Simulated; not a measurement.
**NaNiO2: parallel and opposed starts**

A self-consistent run ends on one state, which hangs on the start. Several orders of NaNiO2 are therefore started and their energies compared.

Main program and level: unnamed code; PBE with U = 4.8 eV on Ni d; plane-wave spin-polarised DFT, collinear, default PAW files, self-consistent single point.

## 1. The structure

It takes space group P2_1/c (No. 14, monoclinic). The conventional cell has a = 5.402 Å, b = 3.001 Å, c = 5.007 Å, α = 90.00°, β = 106.48°, γ = 90.00°. Nearest to Na lie 6 O at 2.26 to 2.43 Å. Nearest to Ni lie 6 O at 1.91 to 2.12 Å. Nearest to O lie 3 Ni at 1.91 to 2.12 Å and 3 Na at 2.26 to 2.43 Å. Farther neighbours and most contacts between anions are not listed.

## 2. Start 1: ferro ++

The density is converged from the given moments; the state reached depends on that start.

All moments start parallel, the simplest order.

input.yaml

```yaml
crystal:
  lattice:
    - [5.4021418201, 0.0, 0.0]
    - [0.0, 3.0008834224, 0.0]
    - [-1.4207968781, 0.0, 4.8016514219]
  atoms:
    - { symbol: Na, position: [0.5, 0.5, 0.5] }
    - { symbol: Na, position: [0.5, 0.0, 0.0] }
    - { symbol: Ni, position: [0.0, 0.5, 0.0], spin: 2.0 }
    - { symbol: Ni, position: [0.0, 0.0, 0.5], spin: 2.0 }
    - { symbol: O, position: [0.80556009, 0.4557939, 0.26238291] }
    - { symbol: O, position: [0.80556009, 0.0442061, 0.76238291] }
    - { symbol: O, position: [0.19443991, 0.5442061, 0.73761709] }
    - { symbol: O, position: [0.19443991, 0.9557939, 0.23761709] }
magnetization:
  spin_polarized: true
kpoints:
  mp_grid: { grid: [6, 10, 6] }
hamiltonian:
  xc: pbe
  hubbard:
    sites: [{ species: Ni, l: d, u_eff: 4.8 }]
    projectors: ortho-atomic
scf:
  occupations: { method: fermi_dirac, width: 0.02 }
checkpoint:
  write: ground.run
  compress: false
  write_wavefunctions: false
  write_every: 100000
```

On the command line:

```console
$ dft run input.yaml --threads 4 --pin off --max-ram 8192MiB --backend cpu --events-out ev --progress --plain --runs-dir out
```

Numbers of over 12 decimals in the logs are rounded to 6 here.

Output:

```text
Engine: dft, aarch64-unknown-linux-gnu
Pseudopotentials: kind: paw
Pseudopotential: Na, paw, valence charge 9, recommended cutoff 420 eV (normal), Na.paw
Pseudopotential: Ni, paw, valence charge 18, recommended cutoff 420 eV (normal), Ni.paw
Pseudopotential: O, paw, valence charge 6, recommended cutoff 420 eV (normal), O.paw
Functional definition: PBE
  parameter kappa = 0.804
  parameter beta = 0.066725
  exchange = pbe_x(kappa = kappa, mu = beta*pi^2/3)
  correlation = pbe_c(beta = beta)
Crystal: 8 atoms, lattice volume = 77.841 Å³
Basis set: ecut = 420 eV, 1521 PW (Γ)
Bands: 50, of which v1, the nominal top of the filled ones, is band 39 counted from 1 (38 counted from 0)
Symmetry: 4 space group operations
Space group: P21/c (ITA 14), of the structure as read, at distance tolerance 4.3e-5 Å
Magnetic group: BNS 14.75 (UNI 82), of the structure as read, at distance tolerance 4.3e-5 Å
k-points: 120 of 360
Non-local potential: Na, projectors of the file, l = 0: 3, l = 1: 2, l = 2: 1
Non-local potential: Ni, projectors of the file, l = 0: 3, l = 1: 2, l = 2: 3, l = 3: 1
Non-local potential: O, projectors of the file, l = 0: 2, l = 1: 2, l = 2: 1
PAW form: soft (Blöchl's): semilocal exchange-correlation on the pseudo side does not see the compensation charge
PAW one-centre angular grid: Na, 110 points (default); XC on 64 Gauss nodes
PAW one-centre angular grid: Ni, 590 points (default); XC on 64 Gauss nodes
PAW one-centre angular grid: O, 110 points (default); XC on 64 Gauss nodes
Initial density: superposition of atomic densities (chi_scale 0.1, normalization cell, long waves kept (reshape's long-wave potential 0.11 eV rms))
Starting moments: Σ|m| = 4 μB on 2 of 8 sites
Initial wavefunctions: pseudopotential atomic-orbital guess
Functional: x = pbe(κ = 0.804, μ = 0.219515), c = pbe(β = 0.066725)
SCF iter   1: F=—  HF=-16920.919496 eV  |F-HF|=—  |Δ(HF+E_count)|=         —  Δρ=2.47e-1 (↑7.02e-2 ↓2.47e-1)  dr2=5.12e1  dr2_m=7.45e0  M=1.748 μB ∫|m|=1.783 μB  β_m=0.30  ethr=3.10e-3  ⟨swp⟩=5.9  Hψ=41043  notcnv=0  defer=1
preconditioner: auto → Kerker (q_TF=auto, 2.729 Å⁻¹)  [metal: Δε(μ)=0.005 eV  Ē_g=17.993 eV  σ=0.020 eV  W_gap=0.06  n_scr=30 (ndim 8)  ℏωp=32.1 eV  f_vac=0.000  D(μ)=2.95/eV (n_scr^D=30)]
spin=Collinear: Kerker preconditioning applied to the charge; magnetization (m = ρ↑ − ρ↓) channel mixes plain (no charge-response kernel on spin).
SCF iter   2: F=—  HF=-16915.634521 eV  |F-HF|=—  |Δ(HF+E_count)|=    5.28e0  Δρ=7.29e-2 (↑7.29e-2 ↓5.29e-2)  dr2=3.29e0  dr2_m=1.14e0  M=2.057 μB ∫|m|=2.360 μB  β_m=0.30  ethr=3.10e-3  ⟨swp⟩=3.5  Hψ=27768  notcnv=0  defer=1025
SCF iter   3: F=—  HF=-16916.204932 eV  |F-HF|=—  |Δ(HF+E_count)|=   5.70e-1  Δρ=4.41e-2 (↑4.15e-2 ↓4.41e-2)  dr2=1.37e0  dr2_m=6.67e-1  M=2.000 μB ∫|m|=2.317 μB  β_m=0.30  ethr=3.10e-3  ⟨swp⟩=2.9  Hψ=20859  notcnv=0  defer=1295
SCF iter   4: F=—  HF=-16916.678233 eV  |F-HF|=—  |Δ(HF+E_count)|=   4.73e-1  Δρ=2.86e-2 (↑1.70e-2 ↓2.86e-2)  dr2=2.91e-1  dr2_m=2.87e-1  M=2.000 μB ∫|m|=2.350 μB  β_m=1.00  ethr=1.76e-3  ⟨swp⟩=3.0  Hψ=24987  notcnv=0  defer=1317
SCF iter   5: F=—  HF=-16916.983286 eV  |F-HF|=—  |Δ(HF+E_count)|=   3.05e-1  Δρ=2.35e-2 (↑1.75e-2 ↓2.35e-2)  dr2=1.17e0  dr2_m=2.23e-2  M=2.000 μB ∫|m|=2.435 μB  β_m=1.00  ethr=3.73e-4  ⟨swp⟩=3.0  Hψ=22459  notcnv=0  defer=1319
SCF iter   6: F=—  HF=-16917.073130 eV  |F-HF|=—  |Δ(HF+E_count)|=   8.98e-2  Δρ=5.04e-3 (↑5.04e-3 ↓4.41e-3)  dr2=9.29e-2  dr2_m=5.83e-4  M=2.000 μB ∫|m|=2.426 μB  β_m=0.30  ethr=3.73e-4  ⟨swp⟩=3.0  Hψ=20540  notcnv=0  defer=1313
SCF iter   7: F=—  HF=-16917.181898 eV  |F-HF|=—  |Δ(HF+E_count)|=   1.09e-1  Δρ=7.98e-3 (↑5.90e-3 ↓7.98e-3)  dr2=8.44e-2  dr2_m=1.49e-3  M=2.000 μB ∫|m|=2.407 μB  β_m=0.30  ethr=1.19e-4  ⟨swp⟩=2.6  Hψ=17113  notcnv=0  defer=1313
Mixer restart at iter 7: flushing history
spin-set hold released at iteration 7 (site moments contracting): the magnetisation degrees of freedom join the quasi-Newton model from the next iteration; the mixer history was flushed
SCF iter   8: F=—  HF=-16917.240790 eV  |F-HF|=—  |Δ(HF+E_count)|=   5.89e-2  Δρ=1.59e-3 (↑1.57e-3 ↓1.59e-3)  dr2=1.20e-2  dr2_m=3.72e-4  M=2.000 μB ∫|m|=2.414 μB  β_m=0.45  ethr=1.08e-4  ⟨swp⟩=2.4  Hψ=17008  notcnv=0  defer=1314
SCF iter   9: F=—  HF=-16917.292854 eV  |F-HF|=—  |Δ(HF+E_count)|=   5.21e-2  Δρ=1.86e-3 (↑1.37e-3 ↓1.86e-3)  dr2=9.11e-3  dr2_m=5.51e-4  M=2.000 μB ∫|m|=2.412 μB  β_m=0.73  ethr=1.54e-5  ⟨swp⟩=2.0  Hψ=19410  notcnv=0  defer=1316
[...]
SCF 1 converged in 18 iterations: F = -16917.322556 eV  dr2 = 1.93e-8
  greatest PAW one-centre occupation: 1.001 electrons in one spin orbital (limit 2), on the Ni atom at site 3 (counted from 0), in its partial waves of l = 1
Symmetry: 1 space group operations
k-points: 184 of 360 (time reversal used)
[...]
preconditioner: auto → Kerker (q_TF=auto, 2.729 Å⁻¹)  [metal: Δε(μ)=0.002 eV  Ē_g=17.995 eV  σ=0.020 eV  W_gap=0.03  n_scr=30 (ndim 8)  ℏωp=32.1 eV  f_vac=0.000  D(μ)=2.94/eV (n_scr^D=28)]
spin=Collinear: Kerker preconditioning applied to the charge; magnetization (m = ρ↑ − ρ↓) channel mixes plain (no charge-response kernel on spin).
[...]
SCF iter  19: F=—  HF=-16917.313949 eV  |F-HF|=—  |Δ(HF+E_count)|=   5.51e-2  Δρ=5.18e-3 (↑2.63e-3 ↓5.18e-3)  dr2=2.19e-2  dr2_m=4.30e-3  M=-0.000 μB ∫|m|=2.386 μB  β_m=0.68  ethr=6.41e-5  ⟨swp⟩=3.0  Hψ=36021  notcnv=0  defer=2092
SCF iter  20: F=—  HF=-16917.313324 eV  |F-HF|=—  |Δ(HF+E_count)|=   6.26e-4  Δρ=9.46e-4 (↑8.20e-4 ↓9.46e-4)  dr2=1.02e-3  dr2_m=2.35e-4  M=0.000 μB ∫|m|=2.414 μB  β_m=0.64  ethr=2.80e-5  ⟨swp⟩=2.5  Hψ=30385  notcnv=0  defer=2091
SCF iter  21: F=—  HF=-16917.313392 eV  |F-HF|=—  |Δ(HF+E_count)|=   6.89e-5  Δρ=5.24e-4 (↑4.31e-4 ↓5.24e-4)  dr2=2.44e-4  dr2_m=8.05e-5  M=0.000 μB ∫|m|=2.421 μB  β_m=0.71  ethr=1.31e-6  ⟨swp⟩=2.0  Hψ=25078  notcnv=0  defer=2088
SCF iter  22: F=—  HF=-16917.313588 eV  |F-HF|=—  |Δ(HF+E_count)|=         —  Δρ=5.63e-4 (↑4.09e-4 ↓5.63e-4)  dr2=3.63e-4  dr2_m=4.12e-5  M=-0.000 μB ∫|m|=2.429 μB  ethr=3.13e-7  ⟨swp⟩=2.0  Hψ=31259  notcnv=0  defer=2088
Mixer restart at iter 22: flushing history
SCF iter  23: F=—  HF=-16917.322556 eV  |F-HF|=—  |Δ(HF+E_count)|=         —  Δρ=2.72e-5 (↑2.03e-5 ↓2.72e-5)  dr2=1.63e-6  dr2_m=3.44e-8  M=2.000 μB ∫|m|=2.369 μB  β_m=0.71  ethr=6.67e-9  ⟨swp⟩=5.2  Hψ=54178  notcnv=0  defer=1630
SCF iter  24: F=—  HF=-16917.322557 eV  |F-HF|=—  |Δ(HF+E_count)|=   5.11e-7  Δρ=5.01e-5 (↑4.98e-5 ↓5.01e-5)  dr2=4.66e-6  dr2_m=4.51e-8  M=2.000 μB ∫|m|=2.369 μB  β_m=0.51  ethr=2.09e-9  ⟨swp⟩=2.0  Hψ=35705  notcnv=0  defer=1626  recentre
SCF iter  25: F=—  HF=-16917.322556 eV  |F-HF|=—  |Δ(HF+E_count)|=   6.98e-7  Δρ=8.56e-6 (↑4.96e-6 ↓8.56e-6)  dr2=1.80e-7  dr2_m=1.70e-8  M=2.000 μB ∫|m|=2.369 μB  β_m=0.75  ethr=2.09e-9  ⟨swp⟩=2.0  Hψ=29917  notcnv=0  defer=1626
SCF iter  26: F=—  HF=-16917.322556 eV  |F-HF|=—  |Δ(HF+E_count)|=   1.25e-7  Δρ=8.34e-6 (↑8.34e-6 ↓8.10e-6)  dr2=1.97e-7  dr2_m=6.17e-9  M=2.000 μB ∫|m|=2.369 μB  β_m=0.68  ethr=1.28e-10  ⟨swp⟩=2.5  Hψ=34591  notcnv=0
SCF iter  27: F=-16917.322556 eV  HF=-16917.322556 eV  |F-HF|=6.44e-8  |Δ(HF+E_count)|=   2.83e-8  Δρ=7.71e-6 (↑5.65e-6 ↓7.71e-6)  dr2=9.00e-8  dr2_m=2.35e-9  M=2.000 μB ∫|m|=2.369 μB  ethr=1.28e-10  ⟨swp⟩=1.0  Hψ=43496  notcnv=0
SCF 2 converged in 27 iterations: F = -16917.322556 eV  dr2 = 9.00e-8
  greatest PAW one-centre occupation: 1.001 electrons in one spin orbital (limit 2), on the Ni atom at site 2 (counted from 0), in its partial waves of l = 1
an SCF from ferromagnetic starting moments (0.00, 0.00, 2.00, 2.00, 0.00, 0.00, 0.00, 0.00 Bohr magnetons, atom by atom) closed no lower than the state that the run had reached (+0.00 meV in free energy), which stands; the SCF set out from the atoms and, under a Hubbard term, can stand on another filling of the shells than the run's state, so that by this SCF it is not known whether that order lies lower
SCF converged after 18 iterations
Magnetization: 2.0000 μB (40.0000 up, 38.0000 down)
Absolute magnetization: 2.3852 μB (∫|ρ↑−ρ↓|, with the PAW one-centre terms)
Spin contamination: 0.1044 ħ² per cell (⟨S²⟩ above its minimum at these occupations)
Per-site moments (μB) at R_I (Å): [(0.00262917, 0.930743), (0.00262917, 0.930743), (0.948099, 0.785954), (0.948099, 0.785954), (0.00340808, 0.785954), (0.00340808, 0.785954), (0.00340808, 0.785954), (0.00340808, 0.785954)]
Free energy (F): -16917.322556 eV
Harris-Foulkes:  -16917.322556 eV  (|F-HF|=3.04e-9)
Internal energy: -16917.322555 eV  (E = F + TS)
E sigma→0 (E₀):  -16917.322556 eV
Entropy (-TS):   -0.000001 eV (-0.000 meV/atom)
Fermi energy:    9.768864 eV
--- Per-component energies (eV) ---
  E_band       = -1181.549662
  E_kinetic    = 1498.467832
  E_local      = -12455.748938  (includes V_loc(G=0)·N_el)
  E_nonlocal   = 1690.900936
  E_hartree    = 5032.603385
  E_xc         = -542.978091
  E_vxc        = -695.953768  (∫ρ·V_xc dr)
  E_hubbard    = 3.369724  (on-site DFT+U / exact-exchange correction)
  E_vhub       = -33.113949  (the Hubbard potential's part of the band-sum identity)
  E_paw        = -4407.582681  (= ΣΔE_a)
  E_vpaw       = -1251.312272  (= ΣTr[D̂ρ^β])
  E_aug_tail   = 0.010337  (compensation charges beyond the density's cutoff)
  E_ewald      = -7736.365059
  E_smearing   = -0.000001  (= −TS)
  E_closure    = 0.000000  (closes the sum)
  Σ components = -16917.322556   (vs F -16917.322556, Δ=0.00e0)
Occupation matrices written to <dir>
```

The job ended after 2.3 min (4 threads of Arm Neoverse V1, shared host; peak memory 1.7 GiB).

Reading the cycles: dr2 is the Hartree energy of the density residual (eV), the measure of convergence; HF is the Harris–Foulkes estimate of the energy, which meets the free energy F at convergence.

Site moment by atom:

| atom | site moment (μB) |
| --- | --- |
| Na1 | 0.003 |
| Na2 | 0.003 |
| Ni3 | 0.948 |
| Ni4 | 0.948 |
| O5 | 0.003 |
| O6 | 0.003 |
| O7 | 0.003 |
| O8 | 0.003 |

The run ends ferromagnetic, with moments up to 0.948 μB.

## 3. Run 2 (antiferro +−)

Opposed moments come next; the k mesh has the same density, so that energies compare.

To compare like with like, the orbital state of the lowest run so far is carried over.

input.yaml

```yaml
crystal:
  lattice:
    - [5.4021418201, 0.0, 0.0]
    - [0.0, 3.0008834224, 0.0]
    - [-1.4207968781, 0.0, 4.8016514219]
  atoms:
    - { symbol: Na, position: [0.5, 0.5, 0.5] }
    - { symbol: Na, position: [0.5, 0.0, 0.0] }
    - { symbol: Ni, position: [0.0, 0.5, 0.0], spin: 2.0 }
    - { symbol: Ni, position: [0.0, 0.0, 0.5], spin: -2.0 }
    - { symbol: O, position: [0.80556009, 0.4557939, 0.26238291] }
    - { symbol: O, position: [0.80556009, 0.0442061, 0.76238291] }
    - { symbol: O, position: [0.19443991, 0.5442061, 0.73761709] }
    - { symbol: O, position: [0.19443991, 0.9557939, 0.23761709] }
magnetization:
  spin_polarized: true
kpoints:
  mp_grid: { grid: [6, 10, 6] }
hamiltonian:
  xc: pbe
  hubbard:
    occupation_matrices:
      a2_more:
        matrix:
          - [0.9958, -0.0088, -0.0055, -0.0044, 0.0037]
          - [-0.0088, 0.8107, -0.1158, -0.1165, 0.051]
          - [-0.0055, -0.1158, 0.9176, -0.0739, 0.0353]
          - [-0.0044, -0.1165, -0.0739, 0.9228, 0.0323]
          - [0.0037, 0.051, 0.0353, 0.0323, 0.9797]
      a2_less:
        matrix:
          - [0.9855, -0.0552, 0.0371, -0.039, -0.033]
          - [-0.0552, 0.5868, 0.0059, -0.2786, -0.0577]
          - [0.0371, 0.0059, 0.5407, 0.0305, 0.3228]
          - [-0.039, -0.2786, 0.0305, 0.8034, -0.058]
          - [-0.033, -0.0577, 0.3228, -0.058, 0.7599]
      a3_more:
        matrix:
          - [0.9958, -0.0088, 0.0055, -0.0044, -0.0037]
          - [-0.0088, 0.8107, 0.1158, -0.1165, -0.051]
          - [0.0055, 0.1158, 0.9176, 0.0739, 0.0353]
          - [-0.0044, -0.1165, 0.0739, 0.9228, -0.0323]
          - [-0.0037, -0.051, 0.0353, -0.0323, 0.9797]
      a3_less:
        matrix:
          - [0.9855, -0.0552, -0.0371, -0.039, 0.033]
          - [-0.0552, 0.5868, -0.0059, -0.2786, 0.0577]
          - [-0.0371, -0.0059, 0.5407, -0.0305, 0.3228]
          - [-0.039, -0.2786, -0.0305, 0.8034, 0.058]
          - [0.033, 0.0577, 0.3228, 0.058, 0.7599]
    sites:
      - { site: 2, l: d, u_eff: 4.8, starting_ns: [{ spin: up, occupation_matrix: a2_more }, { spin: down, occupation_matrix: a2_less }] }
      - { site: 3, l: d, u_eff: 4.8, starting_ns: [{ spin: up, occupation_matrix: a3_less }, { spin: down, occupation_matrix: a3_more }] }
    projectors: ortho-atomic
scf:
  occupations: { method: fermi_dirac, width: 0.02 }
  lower_state_search: "off"
checkpoint:
  write: ground.run
  compress: false
  write_wavefunctions: false
  write_every: 100000
```

Output:

```text
[...]
Crystal: 8 atoms, lattice volume = 77.841 Å³
Basis set: ecut = 420 eV, 1521 PW (Γ)
Bands: 50, of which v1, the nominal top of the filled ones, is band 39 counted from 1 (38 counted from 0)
Symmetry: 2 space group operations
[...]
k-points: 184 of 360
[...]
Starting moments: Σ|m| = 4 μB on 2 of 8 sites
Starting magnetic order: altermagnet, d-wave, bulk spin-momentum locking; spin-degenerate plane through Γ normal to [0 1 0] of the run's lattice
[...]
SCF iter   1: F=—  HF=-16921.696239 eV  |F-HF|=—  |Δ(HF+E_count)|=         —  Δρ=1.53e-1 (↑1.53e-1 ↓1.53e-1)  dr2=3.47e1  dr2_m=5.47e0  M=-0.000 μB ∫|m|=1.999 μB  β_m=0.30  ethr=3.10e-3  ⟨swp⟩=5.9  Hψ=63085  notcnv=0  defer=41
[...]
SCF iter   2: F=—  HF=-16917.760813 eV  |F-HF|=—  |Δ(HF+E_count)|=    3.94e0  Δρ=6.70e-2 (↑6.70e-2 ↓6.70e-2)  dr2=3.83e0  dr2_m=1.34e0  M=-0.000 μB ∫|m|=2.457 μB  β_m=0.30  ethr=3.10e-3  ⟨swp⟩=3.6  Hψ=41135  notcnv=0  defer=1542
[...]
spin=Collinear: Resta preconditioning applied to the charge; magnetization (m = ρ↑ − ρ↓) channel mixes plain (no charge-response kernel on spin).
SCF iter   3: F=—  HF=-16917.345335 eV  |F-HF|=—  |Δ(HF+E_count)|=   4.15e-1  Δρ=4.26e-2 (↑4.26e-2 ↓4.26e-2)  dr2=1.26e0  dr2_m=6.92e-1  M=-0.000 μB ∫|m|=2.439 μB  β_m=0.30  ethr=3.10e-3  ⟨swp⟩=2.8  Hψ=29977  notcnv=0  defer=2130
[...]
SCF iter  20: F=-16917.313636 eV  HF=-16917.313636 eV  |F-HF|=2.33e-9  |Δ(HF+E_count)|=   2.64e-8  Δρ=1.91e-6 (↑1.82e-6 ↓1.91e-6)  dr2=2.95e-9  dr2_m=1.02e-9  M=-0.000 μB ∫|m|=2.441 μB  ethr=2.30e-11  ⟨swp⟩=1.6  Hψ=47550  notcnv=0
SCF 1 converged in 20 iterations: F = -16917.313636 eV  dr2 = 2.95e-9
[...]
SCF converged after 20 iterations
an eigenvalue changed by more than its tolerance at an iteration that met the thresholds in force, so the SCF went on 1 time: the last check found none over its tolerance
Magnetization: -0.0000 μB (39.0000 up, 39.0000 down)
Absolute magnetization: 2.4465 μB (∫|ρ↑−ρ↓|, with the PAW one-centre terms)
[...]
Per-site moments (μB) at R_I (Å): [(0.00265522, 0.930743), (-0.00265522, 0.930743), (0.942287, 0.785954), (-0.942287, 0.785954), (-0.075540, 0.785954), (0.075539, 0.785954), (-0.075540, 0.785954), (0.075539, 0.785954)]
Free energy (F): -16917.313636 eV
[...]
Internal energy: -16917.313635 eV  (E = F + TS)
E sigma→0 (E₀):  -16917.313635 eV
Entropy (-TS):   -0.000001 eV (-0.000 meV/atom)
Fermi energy:    9.788676 eV
[...]
--- Specified on-site occupations, and those of the state reported ---
  electrons in the specified blocks: 16.6058 specified, 16.6050 found
  site 3 (l=d) ↑: largest change of an orbital's occupation 0.0161; electrons 3.6763 specified, 3.6793 found; spectral distance 0.0062
  site 2 (l=d) ↓: largest change of an orbital's occupation 0.0161; electrons 3.6763 specified, 3.6793 found; spectral distance 0.0062
[...]
Occupation matrices written to <dir>
```

It took 51 s on 4 threads; peak memory 1.3 GiB.

Site moment by atom:

| atom | site moment (μB) |
| --- | --- |
| Na1 | 0.003 |
| Na2 | -0.003 |
| Ni3 | 0.942 |
| Ni4 | -0.942 |
| O5 | -0.076 |
| O6 | 0.076 |
| O7 | -0.076 |
| O8 | 0.076 |

The run ends antiferromagnetic, with moments up to 0.942 μB, 1.12 meV an atom above the first run in free energy.

(Continued in part 2 of 2.)

[Logs and program files are shortened in this print: banners, set-up blocks, solver, clock and traceback lines can be left out without a mark of their own.]

[Logs are printed without paths, hosts, clocks, repeated set-up lines and the standing remarks that a program may print on its own settings, such as how far it seeks lower states.]

[Hosts, paths, dates, database ids (printed as entryN), source tags and the programs' standing remarks are cut or masked in the printed files.]

[Where a cell is said to come from a database of computed structures, the database is the Materials Project.]
